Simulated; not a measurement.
# V_H in MgH2 (P4_2/mnm), charge −1, part 2 of 2

How does the lattice of MgH2 (P4_2/mnm) respond to V_H at charge −1, and which states lie at the filling edge? The model is a cell of 72 host atoms with 1 H taken out.

Plane-wave PAW DFT, PBEsol and r2SCAN; relaxation and single points of a defect supercell at fixed charge in a uniform background.

So far: The starting structure; Relaxing the atoms, PBEsol.

### Step 3. Single point on the relaxed structure

Level of this step: plane-wave PAW DFT, PBEsol; single point of a charged defect supercell on the structure relaxed with PBEsol.

The relaxed structure is kept and the sampling changed to a 2×2×2 shifted mesh. This run also reports how far each state near the gap is spread.

The sampling is now a 2×2×2 shifted mesh.

Input file qm1.point/input.yaml:

```yaml
crystal:
  checkpoint: "../qm1.relax.run"
  host: checkpoint
total_charge: -1
basis:
  ecutwfc: 420
  xc_grid: 2
hamiltonian:
  xc: pbesol
kpoints:
  mp_grid: { grid: [2, 2, 2], shift: [0.5, 0.5, 0.5] }
scf:
  occupations: { method: fermi_dirac, width: 0.01 }
  max_iter: 80
output:
  forces: true
  eigenvalues: true
  charged_corrections:
    epsilon: [4.16, 4.16, 4.21]
    static_epsilon: [11.89, 11.89, 8.5]
    defect_position: [0.402228, 0.597772, 0.5]
  eigenstates: { localisation: true }
  populations: true
  band_densities: [{ bands: [v1, v1] }, { bands: [c1, c1] }]
  write_density: true
  write_potential: true
  volumetric_format: npy
checkpoint:
  read: "../qm1.relax.run"
  write: "../qm1.point.run"
  compress: false
  write_wavefunctions: false
  write_every: 100000
```

The run is started by

```bash
dft run input.yaml --threads 4 --pin off --max-ram 7536MiB --backend cpu --events-out ev --progress --plain --runs-dir out
```

Numbers of over 12 decimals in the logs are rounded to 6 here.

Output:

```text
[...]
crystal.checkpoint: the structure is that of <dir>, a `relax` run, at its step 5: its result, under pbesol at a charge of -1 e; 71 atoms read, 0 with a starting moment; crystal.structure_sha256 for this input is
[...]
Crystal: 71 atoms, lattice volume = 723.489 Å³
Basis set: ecut = 420 eV, 14111 PW (Γ), exchange–correlation on 120×120×128 points (8 copies of the dense FFT grid, shifted against one another)
Bands: 215, of which v1, the nominal top of the filled ones, is band 144 counted from 1 (143 counted from 0)
Symmetry: 1 space group operations
[...]
k-points: 4 of 8 (time reversal used)
[...]
iter 1 solved again at ethr=2.10e-7 eV; its pass at ethr=3.10e-3 eV (dr2=6.04e-4 eV) is discarded
[...]
SCF iter   5: F=-46631.826388 eV  HF=-46631.826388 eV  |F-HF|=2.76e-10  |Δ(HF+E_count)|=   3.24e-9  Δρ=1.07e-6  dr2=7.63e-9  ethr=3.47e-11  ⟨swp⟩=13.8  Hψ=5900  notcnv=0
SCF 1 converged in 5 iterations: F = -46631.826388 eV  dr2 = 7.63e-9
[...]
SCF converged after 5 iterations
Free energy (F): -46631.826388 eV
[...]
Internal energy: -46631.826388 eV  (E = F + TS)
E sigma→0 (E₀):  -46631.826388 eV
Fermi energy:    4.980420 eV
[...]
--- Forces (eV/Å), atoms counted from 1 ---
  atom   1  Mg     0.00019891     0.00080082     0.00089203
  atom   2  Mg     0.00006858    -0.00077432     0.00006388
  [... 6 atoms left out ...]
  atom   9  H      0.01607052    -0.01111527    -0.01012679
  [... 5 atoms left out ...]
  atom  15  H     -0.00869173     0.01594847    -0.00870371
  [... 9 atoms left out ...]
  atom  25  Mg    -0.01179047     0.01343060    -0.00045430
  [... 2 atoms left out ...]
  atom  28  H      0.00226173     0.00586017    -0.00355359
  [... 3 atoms left out ...]
  atom  32  H     -0.00513961    -0.00142174     0.00354324
  [... 14 atoms left out ...]
  atom  47  H     -0.00679101     0.00706847    -0.00051530
  [... 13 atoms left out ...]
  atom  61  Mg    -0.00251069    -0.01345252    -0.00950848
  [... 2 atoms left out ...]
  atom  64  H     -0.01444123     0.00937980     0.00916682
  [... 2 atoms left out ...]
  atom  67  Mg     0.01364351     0.00336401     0.00988393
  [... 2 atoms left out ...]
  atom  70  H      0.01092361    -0.01437420     0.00842477
  [... 1 atom left out ...]
  max |Σ_I F_I| component: 4.32e-6 eV/Å
[...]
F Makov-Payne    = n/a  (the rows are of the electrons' constant alone; dft place-levels tells what screens the charge)
[...]
--- Band table (eV) ---
[...]
[... further k-points left out ...]
--- Löwdin populations: 71 sites ---
  site symbol       q [e]
     0     Mg      8.5697
     1     Mg      8.5699
  [... 6 atoms left out ...]
     8      H      1.6797
  [... 5 atoms left out ...]
    14      H      1.6795
  [... 9 atoms left out ...]
    24     Mg      8.9348
  [... 2 atoms left out ...]
    27      H      1.6791
  [... 3 atoms left out ...]
    31      H      1.6791
  [... 14 atoms left out ...]
    46      H      1.6931
  [... 13 atoms left out ...]
    60     Mg      8.8054
  [... 2 atoms left out ...]
    63      H      1.6795
  [... 2 atoms left out ...]
    66     Mg      8.8056
  [... 2 atoms left out ...]
    69      H      1.6797
  [... 1 atom left out ...]
  spilling = 0.008798 (of n_electrons = 288.000000)
--- Band densities, each state counted as filled ---
  window                                       electrons  max residual (eV)  cut levels
  bands: [v1, v1]                               2.000000             2.5e-9           0
  bands: [c1, c1]                               2.000000             1.6e-4           0
```

The job ended after 52 s (4 threads of Arm Neoverse V1, shared host; peak memory 2.8 GiB).

Under PBEsol at a 2×2×2 shifted mesh the largest force component on this structure is 0.02 eV/Å.

States next to the filling edge at the first k-point, on the run's own zero (eigenstates.tsv). The participation number counts the atoms that a state is spread over, of 71; bands count from 0.

```
spin  band  energy (eV)  occupation  participation  largest share on  share
both   138        1.600        2.00           31.7               H12   0.06
both   139        1.645        2.00           25.6               H35   0.07
both   140        1.700        2.00           29.5               H29   0.12
both   141        1.732        2.00           32.7               H53   0.06
both   142        1.927        2.00           50.4               H47   0.05
both   143        4.302        2.00           10.8              Mg25   0.19
both   144        5.657        0.00           67.5              Mg25   0.02
both   145        6.397        0.00           59.9              Mg49   0.03
both   146        6.405        0.00           59.2              Mg26   0.03
both   147        6.418        0.00           59.7               H12   0.03
both   148        6.480        0.00           42.3              Mg61   0.05
```

Under PBEsol at the first k-point of a 2×2×2 shifted mesh, the highest filled state is spread over 11 of 71 atoms, and the lowest empty one, 1.35 eV above it, is spread over 68 of 71 atoms.

Valence electrons by atom (Löwdin), nearest atoms first, with the excess over far atoms of the same element, which can also hold differences between inequivalent host sites (the log counts sites from 0):

```
atom  distance from the centre (Å)  electrons  excess
Mg25                          1.65      8.935   0.362
Mg61                          1.80      8.805   0.233
Mg67                          1.80      8.806   0.233
 H47                          2.50      1.693   0.015
 H70                          2.78      1.680   0.001
  H9                          2.79      1.680   0.002
 H64                          2.80      1.680   0.001
 H32                          2.81      1.679   0.001
```

Smooth density of the highest filled band in the ab plane at fractional z = 0.500, through the centre, with atoms of Mg and H within 0.45 Å of it.

Ten steps, logarithmic in the rise over the least value, from '0' (0.00 Å⁻³) to '9' (0.15 Å⁻³), each cell a mean:
```
0111000000000012100000000
1233100000000023210000000
1243200000000023210000000
0122111112222111100000000
0001112234544321000000000
0000125556665432000000000
0000136568877643100000000
0000235589988753100011111
1001356899998764100112332
1001357899999863100112442
1001356889999753001111221
0000246788988641011100111
0100135677776412332100000
1221123456654146643210000
1232012333321268754310000
1121000111000356654210000
0011000000001345542100000
0000000001111234321200000
0000000001111122211200000
0000000011110001100000000
0000000113320000000000000
0000000123431000000000100
0000000012321000000000000
0000000011111011100000000
```
Columns run along a (9.0 Å), rows up along b (9.0 Å). Atoms in or near the plane, at fractional coordinates: Mg at (0.25, 0.26), H at (0.40, 0.10), H at (0.10, 0.40), Mg at (0.27, 0.73), H at (0.10, 0.89), Mg at (0.75, 0.25), H at (0.90, 0.10), H at (0.60, 0.40), Mg at (0.74, 0.75), H at (0.90, 0.60), H at (0.60, 0.90).

Smooth density of the lowest empty band in the ab plane at fractional z = 0.500, through the centre, with atoms of Mg and H within 0.45 Å of it.

Values in units of 1e-3 Å⁻³, 13 rows by 16 columns, each cell a mean:
```
2.8 1.7 0.9 1.1 1.8 2.8 3.5 3.4 2.7 1.9 1.2 1.4 2.2 3.0 3.6 3.6
1.6 0.7 1.1 2.4 3.9 5.0 4.6 3.2 1.7 0.8 1.1 2.5 4.4 5.6 4.9 3.3
1.1 1.4 2.7 2.9 3.2 4.1 3.9 2.3 1.5 2.0 2.6 2.5 3.7 5.3 4.4 2.2
1.4 2.8 4.5 3.1 4.0 1.6 1.7 1.6 2.3 4.1 5.0 3.8 3.5 2.9 2.5 1.3
2.3 4.0 5.3 4.1 1.8 0.6 0.5 1.3 3.1 5.2 6.6 5.1 3.0 1.9 0.8 1.0
3.1 3.8 3.7 2.9 1.7 0.9 0.9 1.8 3.4 4.4 4.3 3.2 2.0 1.0 1.0 2.0
3.1 2.4 1.7 1.6 2.0 2.6 3.0 3.1 2.9 2.5 1.8 1.4 1.5 1.9 2.7 3.2
2.4 1.2 0.8 2.2 4.0 5.3 5.1 3.8 2.2 1.0 0.7 1.7 3.2 4.4 4.6 3.8
1.5 1.0 1.8 2.4 3.9 6.3 5.5 3.1 1.4 0.9 1.6 2.2 3.9 6.0 5.3 3.1
1.5 2.5 3.6 3.2 4.5 3.4 3.7 1.9 1.4 2.3 3.3 3.2 4.3 3.7 3.8 2.0
2.0 3.9 5.9 4.8 2.9 2.3 1.6 1.1 2.0 3.9 5.8 4.4 2.8 2.4 1.7 1.1
3.0 4.3 5.0 4.3 2.7 1.2 0.5 1.4 2.9 4.4 5.3 4.6 2.9 1.3 0.7 1.6
3.5 3.4 2.6 1.8 1.3 1.1 1.7 2.6 3.3 3.5 3.0 2.2 1.5 1.2 1.8 2.9
```
Columns run along a (9.0 Å), rows up along b (9.0 Å). Atoms in or near the plane, at fractional coordinates: Mg at (0.25, 0.26), H at (0.40, 0.10), H at (0.10, 0.40), Mg at (0.27, 0.73), H at (0.10, 0.89), Mg at (0.75, 0.25), H at (0.90, 0.10), H at (0.60, 0.40), Mg at (0.74, 0.75), H at (0.90, 0.60), H at (0.60, 0.90).

Valence density in the ab plane at fractional z = 0.500, through the centre, with atoms of Mg and H within 0.45 Å of it. It is the smooth field of the valence electrons, not physical close to the nuclei.

Ten steps, logarithmic in the rise over the least value, from '0' (0 e/Å³) to '9' (25 e/Å³), each cell a mean:
```
0111000000000111100000000
1232100000000133200000000
1233100000000133210000000
0122100000000112111100000
0000013410000000136620000
0000048850000000169940000
0000059961000000169840000
0000036630000000024411110
0000001100000000000012321
0000000000000000000012431
0000000000000000000001221
0000000000000000000000110
0111000000000111100000000
1233100000000123200000000
1233100000000133210000000
0121111100000012111100000
0000157620000000136630000
0000179840000000169951000
0000168720000000058841000
0000013211110000014411110
0000000012320000000011221
0000000013421000000012331
0000000012221000000001221
0000000000110000000000110
```
Columns run along a (9.0 Å), rows up along b (9.0 Å). Atoms in or near the plane, at fractional coordinates: Mg at (0.25, 0.26), H at (0.40, 0.10), H at (0.10, 0.40), Mg at (0.27, 0.73), H at (0.10, 0.89), Mg at (0.75, 0.25), H at (0.90, 0.10), H at (0.60, 0.40), Mg at (0.74, 0.75), H at (0.90, 0.60), H at (0.60, 0.90).

### Step 4. Single point on the relaxed structure, r2SCAN

r2SCAN on the same structure is run to see how far the result rests on the functional, though not on the errors that semilocal functionals share; the sampling changes too, to one point at (¼, ¼, ¼), so differences hold both changes.

The sampling is now one point at (¼, ¼, ¼).

Input file qm1.r2scan/input.yaml:

```yaml
crystal:
  checkpoint: "../qm1.relax.run"
  host: checkpoint
total_charge: -1
basis:
  ecutwfc: 500
  xc_grid: 2
hamiltonian:
  xc: r2scan
kpoints:
  mp_grid: { grid: [1, 1, 1], shift: [0.25, 0.25, 0.25] }
scf:
  occupations: { method: fermi_dirac, width: 0.01 }
  max_iter: 80
output:
  forces: true
  eigenvalues: true
  charged_corrections:
    epsilon: [4.16, 4.16, 4.21]
    static_epsilon: [11.89, 11.89, 8.5]
    defect_position: [0.402228, 0.597772, 0.5]
checkpoint:
  write: "../qm1.r2scan.run"
  compress: false
  write_wavefunctions: false
  write_every: 100000
```

Output:

```text
[...]
Crystal: 71 atoms, lattice volume = 723.489 Å³
Basis set: ecut = 500 eV, 18381 PW (Γ), exchange–correlation on 144×144×144 points (8 copies of the dense FFT grid, shifted against one another)
Bands: 215, of which v1, the nominal top of the filled ones, is band 144 counted from 1 (143 counted from 0)
Symmetry: 1 space group operations
[...]
k-points: 1
[...]
SCF iter   1: F=—  HF=-46995.694236 eV  |F-HF|=—  |Δ(HF+E_count)|=         —  Δρ=6.91e-3  dr2=1.02e0  dr2_τ=1.13e-1  ethr=1.77e-3  ⟨swp⟩=6.0  Hψ=882  notcnv=0  defer=32
[...]
SCF iter   3: F=—  HF=-46995.861706 eV  |F-HF|=—  |Δ(HF+E_count)|=   7.56e-2  Δρ=1.08e-3  dr2=6.98e-3  dr2_τ=2.30e-4  ethr=1.17e-4  ⟨swp⟩=3.0  Hψ=209  notcnv=0  defer=17
[...]
--- Forces (eV/Å), atoms counted from 1 ---
  atom   1  Mg     0.01703806     0.01446820     0.01343741
  atom   2  Mg     0.01047736    -0.01037841     0.00003352
  [... 6 atoms left out ...]
  atom   9  H     -0.02854519    -0.03109204    -0.01113605
  [... 5 atoms left out ...]
  atom  15  H     -0.04553627    -0.01109318     0.00370258
  [... 9 atoms left out ...]
  atom  25  Mg    -0.03892640     0.04085345    -0.00046855
  [... 2 atoms left out ...]
  atom  28  H      0.00352140    -0.01218584    -0.01837035
  [... 3 atoms left out ...]
  atom  32  H      0.01317639    -0.00231777     0.01852023
  [... 14 atoms left out ...]
  atom  47  H      0.02184202    -0.02140309    -0.00053421
  [... 13 atoms left out ...]
  atom  61  Mg     0.01958081    -0.02791377     0.00039002
  [... 2 atoms left out ...]
  atom  64  H      0.01279895     0.04616378    -0.00303037
  [... 2 atoms left out ...]
  atom  67  Mg     0.02819812    -0.01883682     0.00008853
  [... 2 atoms left out ...]
  atom  70  H      0.03067455     0.03078854     0.00920263
  [... 1 atom left out ...]
  max |Σ_I F_I| component: 7.07e-3 eV/Å
[...]
--- Band table (eV) ---
[...]
[key lines of the parts left out:]
SCF converged after 7 iterations
Free energy (F): -46995.865079 eV
Fermi energy:    5.273002 eV
```

Wall time 17 s (4 threads); peak memory 1.5 GiB.

Under r2SCAN at one point at (¼, ¼, ¼) the largest force component on this structure is 0.05 eV/Å. Filled and empty levels lie 1.78 eV apart, against 1.35 eV under PBEsol at the same k-points.

From the caveats of place-levels on the PBEsol run of this state at a 2×2×2 shifted mesh, each cut to its opening words:

- charge −1: its displacements don't fall off away from the defect: farther atoms stand 0.035 Å off the host's places

### Step 5. Summary of results

```
charge                                                                 : −1
total moment                                                           : none, the run has no spin polarisation
energy gained in the first finished relaxation of this state as set up : 0.92 eV, from the randomly displaced start
largest displacement from the ideal sites (PBEsol)                     : 0.28 Å
atoms nearest to the centre (PBEsol)                                   : Mg 1.65, Mg 1.80, Mg 1.80, H 2.50, H 2.78, H 2.79, H 2.80, H 2.81, H 2.81, H 2.81, H 2.81, H 2.82 Å
correction by place-levels, image charge and alignment (PBEsol)        : 0.21 eV
highest filled state at the first k-point                              : spread over 11 of 71 atoms
lowest empty state at the first k-point                                : 1.35 eV above it, spread over 68 of 71 atoms
```

What this shows: At charge −1 the cell relaxes by 0.92 eV from its start (a figure that depends in part on that start) in its first finished relaxation; after the last one (PBEsol) atoms stand up to 0.28 Å from the ideal sites; at the first k-point the highest filled state is spread over 11 of 71 atoms and the lowest empty one lies 1.35 eV above it. place-levels (PBEsol) holds charge −1 at 0 μB, and puts (0/−1) at 2.87 eV above the valence top, with a gap of 3.47 eV. The energy fell by 0.917 eV from the randomly displaced start; against the sites as typed, Mg25 ends farthest off, by 0.28 Å, once the mean shift is taken out. Against a neutral run at the same places, place-levels reads the difference in charge as narrow (1.23 Å where it is widest against the cell, wide from 1.56 Å); the carrier so read can be that of either run. Limits: the images are only 9.0 Å apart; PBEsol makes the gap too small and tends to spread out bound carriers.

[Logs are printed without paths, hosts, clocks, repeated set-up lines and the standing remarks that a program may print on its own settings, such as how far it seeks lower states.]

[Hosts, paths, dates, database ids (printed as entryN), source tags and the programs' standing remarks are cut or masked in the printed files.]

[A defect's name tells the site on which it was built; relaxed atoms can leave that site.]

[For some hosts the program warned that the k-mesh of the response run may be too coarse for force constants and the static dielectric constant; such warnings are not shown here.]
